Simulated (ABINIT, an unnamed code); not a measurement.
# Quasiparticle gap of GeSe (Pnma) in ABINIT, part 3 of 3

Aim: the G0W0 gap of GeSe (Pnma) on PBE, step by step.

ABINIT 10.8.3; PBE and many-body steps on it, plane waves. Known limits of the many-body steps: not at the basis limit; no spin-orbit coupling; coarse k mesh.

So far. Step 4 (Empty states on the mesh, 1×4×4 mesh, 225 bands): On this mesh the gap is 0.738 eV. Step 5 (Screening, 1×4×4 mesh, 205 bands, screening to 149.7 eV): Local fields lower ε∞ by 13 %. On a Γ-centred mesh this coarse the value itself is usually too large, while a short band sum pulls it down.

The database entry behind the starting cell differs from later determinations by our own check (about 0.3 % short), so it need not match the best structure at ambient conditions.

### 6. Self-energy, 1×4×4 mesh, 205 bands, screening to 149.7 eV

The self-energy is evaluated for the states that the input lists, and the levels follow from it, in one-shot runs by the linearised quasiparticle equation.

This step: G0W0 on PBE, plane waves, norm-conserving pseudopotentials.

Contents of run.abi:

```
acell 3*1.0 Angstrom
rprim 
  10.790000000000 0.000000000000 0.000000000000
  0.000000000000 3.820000000000 0.000000000000
  0.000000000000 0.000000000000 4.380000000000
ntypat 2
znucl 32 34
natom 8
typat 1 1 1 1 2 2 2 2
xred 
  0.121000000000 0.750000000000 0.894000000000
  0.621000000000 0.750000000000 0.606000000000
  0.379000000000 0.250000000000 0.394000000000
  0.879000000000 0.250000000000 0.106000000000
  0.852000000000 0.750000000000 0.497000000000
  0.352000000000 0.750000000000 0.003000000000
  0.648000000000 0.250000000000 0.997000000000
  0.148000000000 0.250000000000 0.503000000000
pp_dirpath "pseudos"
pseudos "Ge.upf, Se.upf"
ecut 56
ngkpt 1 4 4
nshiftk 1
shiftk 0 0 0
kptopt 1
chksymbreak 0
istwfk *1
occopt 1
irdwfk 1
optdriver 4
nband 205
gwcalctyp 0
ecutsigx 56
symsigma 1
nkptgw 1
kptgw 
  0.0000000000 0.0000000000 0.0000000000
bdgw 
  91 94
ecuteps 5.5
irdscr 1
ppmodel 1
indata_prefix "in"
outdata_prefix "out"
tmpdata_prefix "tmp"
gwmem 10
```

Command:

```sh
$ OMP_NUM_THREADS=1 mpirun -n 4 abinit run.abi > log
```

Numbers of over 12 decimals in the logs are rounded to 6 here.

Output:

```text
.Version 10.8.3 of ABINIT. v10.8.2 released Aug 2026.

 Symmetries : space group Pn m a (# 62); Bravais oP (primitive ortho.)
[... echo of the input left out ...]
== DATASET  1 ==================================================================
-   mpi_nproc: 4, omp_nthreads: 1 (-1 if OMP is not activated)

--- !DatasetInfo
iteration_state: {dtset: 1, }
dimensions: {natom: 8, nkpt: 9, mband: 205, nsppol: 1, nspinor: 1, nspden: 1, mpw: 24448, }
cutoff_energies: {ecut:  56.0, pawecutdg:  -1.0, }
electrons: {nelect:   1.84000000E+02, charge:   0.00000000E+00, occopt:   1.00000000E+00, tsmear:   1.00000000E-02, }

 SIGMA: Calculation of the GW corrections

 Based on a program developped by R.W. Godby, V. Olevano, G. Onida, and L. Reining.
 Incorporated in ABINIT by V. Olevano, G.-M. Rignanese, and M. Torrent.
.Using double precision arithmetic ; gwpc =  8

[... cell and pseudopotentials left out ...]
--------------------------------------------------------------------------------

 ==== K-mesh for the wavefunctions ====
 Number of points in the irreducible wedge :     9
[... list of points left out ...]
 Together with  8 symmetry operations and time-reversal symmetry
 yields    16 points in the full Brillouin Zone.

 ==== Q-mesh for screening function ====
 Number of points in the irreducible wedge :     9
[... list of points left out ...]
 Together with  8 symmetry operations and time-reversal symmetry
 yields    16 points in the full Brillouin Zone.

 vcoul_init : cutoff-mode = AUXILIARY_FUNCTION
 q-points for optical limit:   1
     1)      0.000010    0.000020    0.000030
 setmesh: FFT mesh size selected  =   144x   50x   60
          total number of points  =       432000

 Number of electrons calculated from density =  184.0000; Expected =  184.0000
 average of density, n =  0.151030
 r_s =    1.1649
 omega_plasma =   37.4875 [eV]

 === KS Band Gaps ===
  >>>> For spin  1
   Minimum direct gap =   0.7378 [eV], located at k-point      :   0.0000  0.0000  0.0000
   Fundamental gap    =   0.7378 [eV], Top of valence bands at :   0.0000  0.0000  0.0000
                                       Bottom of conduction at :   0.0000  0.0000  0.0000
 SIGMA fundamental parameters:
 PLASMON POLE MODEL  1
 number of plane-waves for SigmaX                24355
 number of plane-waves for SigmaC and W            763
 number of plane-waves for wavefunctions         24355
 number of bands                                   205
 number of independent spin polarizations            1
 number of spinorial components                      1
 number of k-points in IBZ                           9
 number of q-points in IBZ                           9
 number of symmetry operations                       8
 number of k-points in BZ                           16
 number of q-points in BZ                           16
 number of frequencies for dSigma/dE                 9
 frequency step for dSigma/dE [eV]                0.25
 number of omega for Sigma on real axis              0
 max omega for Sigma on real axis  [eV]           0.00
 zcut for avoiding poles [eV]                     0.10

 EPSILON^-1 parameters (SCR file):
 dimension of the eps^-1 matrix on file            763
 dimension of the eps^-1 matrix used               763
 number of plane-waves for wavefunctions         24355
 number of bands                                   205
 number of q-points in IBZ                           9
 number of frequencies                               2
 number of real frequencies                          1
 number of imag frequencies                          1

 matrix elements of self-energy operator (all in [eV])

 Perturbative Calculation

--- !SelfEnergy_ee
iteration_state: {dtset: 1, }
kpoint     : [   0.000,    0.000,    0.000, ]
spin       : 1
KS_gap     :    0.738
QP_gap     :    1.064
Delta_QP_KS:    0.326
data: !SigmaeeData |
     Band     E0 <VxcDFT>   SigX SigC(E0)      Z dSigC/dE  Sig(E)    E-E0       E
       91   5.337 -13.588 -15.521   1.937   0.786  -0.272 -13.585   0.003   5.340
       92   6.069 -14.202 -15.764   1.704   0.788  -0.268 -14.089   0.113   6.181
       93   6.807 -11.481  -7.562  -3.368   0.796  -0.256 -11.042   0.438   7.245
       94   8.824 -11.341  -7.325  -3.456   0.800  -0.250 -10.893   0.448   9.273

== END DATASET(S) ==============================================================
================================================================================

 -outvars: echo values of variables after computation  --------
           etotal      0.0000000000E+00
            nband         205
             nkpt           9
          spgroup          62
 [... the other variables as echoed above ...]

 Calculation completed.
```

Numbers from this step:

- G0W0 gap on the points computed: 1.064 eV
- starting gap on the mesh: 0.7380 eV
- k of the valence top: 0, 0, 0
- k of the conduction bottom: 0, 0, 0
- Z at the valence top: 0.788
- Z at the conduction bottom: 0.796
- least direct G0W0 gap on the computed points: 1.064 eV

The gap on the mesh goes from 0.74 eV to 1.06 eV, a correction of +0.33 eV.

Limits: finite bands, cutoff and mesh; no spin-orbit coupling; coarse k mesh. v1 is the top filled band, c1 the lowest empty one. The levels before and after the correction (eV, zero at the valence-band top of each column):

```tsv
	conduction bottom	valence top
Kohn-Sham	0.74	0.00
G0W0	1.06	0.00
```

```tsv
	level	energy (eV)
Kohn-Sham	Γ v2	-0.732
Kohn-Sham	Γ v1	0.000
Kohn-Sham	Γ c1	0.738
Kohn-Sham	Γ c2	2.756
G0W0	Γ v2	-0.841
G0W0	Γ v1	0.000
G0W0	Γ c1	1.064
G0W0	Γ c2	3.092
```

### 8. What came out

```yaml
pbe_gap: 0.64 eV, indirect
g0w0_gap_on_the_mesh: 1.06 eV
g0w0_gap_over_the_zone_rigid_shift: 0.97 eV
gw_settings: 1×4×4 mesh, 205 bands, screening to 149.7 eV, Godby-Needs plasmon pole
known_limits: not at the basis limit; no spin-orbit coupling; coarse k mesh
```

In words: G0W0 moves the gap on the mesh from 0.74 eV to 1.06 eV (+0.33 eV), with Z of 0.79 and 0.80 at the edges. The mesh misses the band edges by 0.10 eV in all; a rigid shift gives 0.97 eV for the zone. Local fields lower the RPA ε∞ on this mesh from 16.22 to 14.05; a Γ-centred mesh this coarse tends to raise both, most where the direct gap is narrow, while a short band sum lowers them. Only 1 of the mesh's irreducible points was corrected, so a valley elsewhere could overtake. The dearest step here is «screening». Bands and cutoff are finite, so the gap is not at the basis limit. The miss can reach some tenths of an eV and take either sign; the mesh is an error of its own. In the G0W0 run levels were corrected at 1 k point alone, so a gap called «on the mesh» is the least over those, and an edge elsewhere would be missed. A denser mesh or path gives a starting gap of 0.64 eV: the GW mesh misses a band edge, so its gaps are not the fundamental one. The 1×4×4 mesh is coarse for this cell, which bears on the long-range parts of exchange and screening. The many-body steps are scalar-relativistic: spin-orbit coupling is not in them.

[Paths, hosts, dates, memory and timing lines, banners, echoed tables and standing remarks are left out of the program output.]

[Logs are printed without paths, hosts, clocks, repeated set-up lines and the standing remarks that a program may print on its own settings, such as how far it seeks lower states.]

[Runs of the session that timed out or met a known fault of the program may be left out.]

[Hosts, paths, dates, database ids (printed as entryN), source tags and the programs' standing remarks are cut or masked in the printed files.]

[G0W0 gaps are taken among the corrected bands and points alone; a level outside them can change the order at an edge.]

[Where the unnamed code stands beside ABINIT at settings called matched, ABINIT's density can come from a denser mesh and the files from another edition; pairs whose starting gaps differed by over 0.03 eV were left out, so agreement reads better than it is.]
